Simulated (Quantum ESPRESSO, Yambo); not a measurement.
# Quasiparticle gap of TlBr (Pm-3m) in Yambo, part 3 of 3

Aim: the G0W0 gap of TlBr (Pm-3m) on PBE, step by step.

Quantum ESPRESSO 7.5 and Yambo 5.3.0; PBE and many-body steps on it, plane waves. Known limits of the many-body steps: not at the basis limit; exchange with frozen shells missing; no spin-orbit coupling; coarse k mesh.

So far. Step 3 (Bands along the symmetry lines): The gap is 1.863 eV, as in the run before at this level. Step 4 (Empty states on the mesh, 4×4×4 mesh, 414 bands): On this mesh the gap is 1.863 eV.

## 6. Screening and self-energy, 4×4×4 mesh, 414 bands, screening to 217.7 eV

G0W0 replaces the xc potential by the self-energy, built once from these orbitals. Only a window of levels is corrected, while the sums run over the empty bands that the input names.

This step: G0W0 on PBE, plane waves, norm-conserving pseudopotentials.

The input, gw3.in:

```
HF_and_locXC
gw0
dyson
ppa
em1d
rim_cut
RandQpts= 1000000
RandGvec= 1 RL
EXXRLvcs= 54 Ry
VXCRLvcs= 216 Ry
Chimod= "HARTREE"
% BndsRnXp
 1 | 414 |
%
NGsBlkXp= 16 Ry
% LongDrXp
 1 | 1 | 1 |
%
% GbndRnge
 1 | 414 |
%
DysSolver= "n"
ExtendOut
PPAPntXp= 27.21138 eV
% QPkrange
 3 | 3 | 9 | 12 |
 1 | 1 | 9 | 12 |
%
```

Run with:

```console
> OMP_NUM_THREADS=1 mpirun -n 4 yambo -F gw3.in -J gw3 -C gw3 > gw3.log
```

Log:

```text
 Yambo, version 5.3.0

 [02] CORE Variables Setup
 =========================

  [... cell, symmetries and grids as in the set-up ...]

  [02.05] Energies & Occupations
  ==============================

  [X] === General ===
  [X] Electronic Temperature                        :  0.000000  0.000000 [eV K]
  [X] Bosonic    Temperature                        :  0.000000  0.000000 [eV K]
  [X] Finite Temperature mode                       : no
  [X] El. density                                   :  0.31723E+24 [cm-3]
  [X] Fermi Level                                   :  5.326677 [eV]

  [X] === Gaps and Widths ===
  [X] Conduction Band Min                           :  1.863174 [eV]
  [X] Valence Band Max                              :  0.000000 [eV]
  [X] Filled Bands                                  :  10
  [X] Empty Bands                                   :    11   414
  [X] Direct Gap                                    :  1.863174 [eV]
  [X] Direct Gap localized at k                     :  3
  [X] Indirect Gap                                  :  1.863174 [eV]
  [X] Indirect Gap between kpts                     :  3  3
  [X] Last valence band width                       :  1.915183 [eV]
  [X] 1st conduction band width                     :  5.157283 [eV]

 [03] Transferred momenta grid and indexing
 ==========================================

 IBZ Q-points                                      :  10
 BZ  Q-points                                      :   64

 K/Q-points units:
 rlu = crystal or reduced units; cc = cartesian coordinates; iku = interal k-units

 Q [ 1]         [rlu]:  0.000000  0.000000  0.000000
 Q [ 2]         [rlu]:  0.000000  0.000000  0.250000
 Q [ 3]         [rlu]:  0.000000  0.000000 -0.500000
 Q [ 4]         [rlu]:  0.000000  0.250000  0.250000
 Q [ 5]         [rlu]:  0.000000  0.250000 -0.500000
 Q [ 6]         [rlu]:  0.000000 -0.500000 -0.500000
 Q [ 7]         [rlu]:  0.250000  0.250000  0.250000
 Q [ 8]         [rlu]:  0.250000  0.250000 -0.500000
 Q [ 9]         [rlu]:  0.250000 -0.500000 -0.500000
 Q [10]         [rlu]: -0.500000 -0.500000 -0.500000

 [04] Coloumb potential Random Integration (RIM)
 ===============================================

  [04.01] RIM initialization
  ==========================

  * Diagonal components only detected *

  8 x (sBL volume)        :  0.072879 [a.u.]
  sBZ random points       :  1000000
  Points outside the sBZ  :   7992674
  RL volume               :  0.583034 [a.u.]
  Integrated volume       :  0.583568 [a.u.]

  [04.02] RIM integrals
  =====================

  Gamma point sphere radius             :  0.075768 [a.u.]
  Points outside the sphere             :   799758
  [Int_sBZ(q=0) 1/q^2]*(Vol_sBZ)^(-1/3) =:  7.677921
                                 should be <:  7.795600

  Summary of Coulomb integrals for non-metallic bands |Q|[au] RIM/Bare

  Q [1] 0.100000E-4 0.984904 * Q [2] 0.208852 1.050352
  Q [4] 0.295361 1.048056 * Q [7] 0.361742 1.034451
  Q [3] 0.417703 1.019613 * Q [5] 0.467007 1.017752
  Q [8] 0.511580 1.015471 * Q [6] 0.590722 1.012155
  Q [9] 0.626555 1.010963 * Q [10] 0.723483 1.008585

 [05] Dipoles
 ============

  [05.01] Setup: observables and procedures
  =========================================

 [06] Dynamic Dielectric Matrix (PPA)
 ====================================

 [WR./gw3//ndb.pp]---------------------------------------------------------------
  Brillouin Zone Q/K grids (IBZ/BZ)                :   10   64   10   64
  RL vectors                                       :   3695 [WF]
  Coulomb cutoff potential                         : none
  Electronic Temperature                           :  0.000000 [K]
  Bosonic    Temperature                           :  0.000000 [K]
  PPA    diel. fun.  energies                      : Perdew, Burke & Ernzerhof(X)+Perdew, Burke & Ernzerhof(C)
  wavefunctions                                    : Perdew, Burke & Ernzerhof(X)+Perdew, Burke & Ernzerhof(C)
  Global Gauge                                     : length
  X matrix size                                    :   485
  X band range                                     :     1   414
  X e/h energy range                               : -1.000000 -1.000000 [eV]
  X Time ordering                                  : R
  X Hxc Kernel                                     : HARTREE
  X Drude frequency                                :  0.000000  0.000000
  X poles                                          :  100.0000 [o/o]
  RL vectors in the sum                            :   3695
  [r,Vnl] included                                 : yes
  Field direction                                  :  0.577350E-5  0.577350E-5  0.577350E-5
  BZ energy Double Grid                            : no
  BZ energy DbGd points                            : 0
  BZ Q point size factor                           : -1.000000
  X Optical Averaged directions                    : none

 [07] Local Exchange-Correlation + Non-Local Fock
 ================================================

 [VXC] Plane waves :  22887
 [EXS] Plane waves :  2945

 QP @ state[ 1 ] K range:  1  1
 QP @ state[ 1 ] b range:   9  12
 QP @ state[ 2 ] K range:  3  3
 QP @ state[ 2 ] b range:   9  12

 [xc] Functional : Perdew, Burke & Ernzerhof(X)+Perdew, Burke & Ernzerhof(C)
 [xc] LIBXC used to calculate xc functional
  PP Number of Atomic Species                      :  2
  NLCC RL compoments                               :  22887
  PP Number of Atomic Species                      :  2
  NLCC RL compoments                               :  22887

 [xc] E_xc :  -9.261713 [Ha]
      E_xc :  -18.52343 [Ry]

  Local XC kind (lXC) : Perdew, Burke & Ernzerhof(X)+Perdew, Burke & Ernzerhof(C)
  Non-Local XC kind (nlXC) : Hartree-Fock

  Corrections @ K [1] :  [eV]
 <9|nlXC|9> = -16.00625 -0.48839E-17 <9|lXC|9> = -12.37928 -0.94408E-16
 <10|nlXC|10> = -16.00609  0.71274E-17 <10|lXC|10> = -12.37928  0.000000
 <11|nlXC|11> = -3.671620  0.82725E-18 <11|lXC|11> = -8.095843  0.23602E-16
 <12|nlXC|12> = -3.671620 -0.11257E-17 <12|lXC|12> = -8.095843  0.000000

  Corrections @ K [3] :  [eV]
 <9|nlXC|9> = -16.40698  0.12238E-16 <9|lXC|9> = -13.03932 -0.94408E-16
 <10|nlXC|10> = -15.67724 -0.10554E-16 <10|lXC|10> = -13.33742 -0.70806E-16
 <11|nlXC|11> = -5.861736 -0.79236E-19 <11|lXC|11> = -8.630644  0.47204E-16
 <12|nlXC|12> = -5.882919 -0.86902E-18 <12|lXC|12> = -9.444452 -0.28323E-15

 [08] Dyson equation: Newton solver
 ==================================

  [08.01] G0W0 (W PPA)
  ====================

  [  GW  ] Bands range     :     1   414
  [GW/PPA] G damping       :  0.100000 [eV]

  QP @ state[ 1 ] K range:  1  1
  QP @ state[ 1 ] b range:   9  12
  QP @ state[ 2 ] K range:  3  3
  QP @ state[ 2 ] b range:   9  12

   Sc/G bands                                       :     1   414
   Sc/G damping                                     :  0.100000 ev
   Sc bands terminator                              : no
   Sx RL components                                 :  2945

   QP @ state[ 1 ] K range                          :  1  1
   QP @ state[ 1 ] b range                          :   9  12
   QP @ state[ 2 ] K range                          :  3  3
   QP @ state[ 2 ] b range                          :   9  12
   GF energies kind                                 : Perdew, Burke & Ernzerhof(X)+Perdew, Burke & Ernzerhof(C)
   GF WF`s kind                                     : Perdew, Burke & Ernzerhof(X)+Perdew, Burke & Ernzerhof(C)
   Xs energies kind                                 : Perdew, Burke & Ernzerhof(X)+Perdew, Burke & Ernzerhof(C)
   Xs WF`s kind                                     : Perdew, Burke & Ernzerhof(X)+Perdew, Burke & Ernzerhof(C)

 [11] Game Over & Game summary
```

Numbers from this step:

| Item | Value |
| --- | --- |
| G0W0 gap on the points computed | 2.947 eV |
| starting gap on the mesh | 1.863 eV |
| k of the valence top | 0, 0, -0.5 |
| k of the conduction bottom | 0, 0, -0.5 |
| least direct G0W0 gap on the computed points | 2.947 eV |
| Z at the valence top | 0.8048 |
| Z at the conduction bottom | 0.8309 |

The gap on the mesh goes from 1.86 eV to 2.95 eV, a correction of +1.08 eV.

Limits: finite bands, cutoff and mesh; exchange with frozen shells missing; no spin-orbit coupling; coarse k mesh. v1 is the top filled band, c1 the lowest empty one. The levels before and after the correction (eV, zero at the valence-band top of each column):

```
           conduction bottom  valence top
Kohn-Sham               1.86         0.00
     G0W0               2.95         0.00
```

```
                   level  energy (eV)
Kohn-Sham  (0 0 -0.5) v2       -0.799
Kohn-Sham  (0 0 -0.5) v1        0.000
Kohn-Sham  (0 0 -0.5) c1        1.863
Kohn-Sham  (0 0 -0.5) c2        5.773
     G0W0  (0 0 -0.5) v2       -0.719
     G0W0  (0 0 -0.5) v1        0.000
     G0W0  (0 0 -0.5) c1        2.947
     G0W0  (0 0 -0.5) c2        7.035
```

## 7. Where the time went

Times are wall times on the hardware named with each run, good to a factor of about two.

```
                          step    time  memory (GiB)
                  ground state   6.6 s          0.23
bands along the symmetry lines   4.6 s           0.2
      empty states on the mesh    94 s          0.67
```

## 8. Summary of results

| Quantity | Value |
| --- | --- |
| PBE gap | 1.86 eV, direct |
| G0W0 gap on the mesh | 2.95 eV |
| GW settings | 4×4×4 mesh, 414 bands, screening to 217.7 eV, Godby-Needs plasmon pole |
| known limits | not at the basis limit; exchange with frozen shells missing; no spin-orbit coupling; coarse k mesh |

In words: G0W0 moves the gap on the mesh from 1.86 eV to 2.95 eV (+1.08 eV), with Z of 0.80 and 0.83 at the edges. Only 2 of the mesh's irreducible points were corrected, so a valley elsewhere could overtake. The dearest step here is «screening and self-energy». Bands and cutoff are finite, so the gap is not at the basis limit. The miss can reach some tenths of an eV and take either sign; the mesh is an error of its own. In the G0W0 run levels were corrected at 2 k points alone, so a gap called «on the mesh» is the least over those, and an edge elsewhere would be missed. The 4×4×4 mesh is coarse for this cell, which bears on the long-range parts of exchange and screening. Where an edge is built on 6p states of lead, bismuth or thallium, scalar-relativistic gaps usually stand too wide, by a few tenths to over one eV. The norm-conserving file of at least one element keeps a d shell over frozen s and p shells of the same row. Exchange with those shells is missing from the self-energy, an error of 0.3 to 0.9 eV in cases checked, whose sign depends on which edge lies on those atoms. The many-body steps are scalar-relativistic: spin-orbit coupling is not in them.

[Paths, hosts, dates, memory and timing lines, banners, echoed tables and standing remarks are left out of the program output.]

[Logs are printed without paths, hosts, clocks, repeated set-up lines and the standing remarks that a program may print on its own settings, such as how far it seeks lower states.]

[Runs of the session that timed out or met a known fault of the program may be left out.]

[Hosts, paths, dates, database ids (printed as entryN), source tags and the programs' standing remarks are cut or masked in the printed files.]
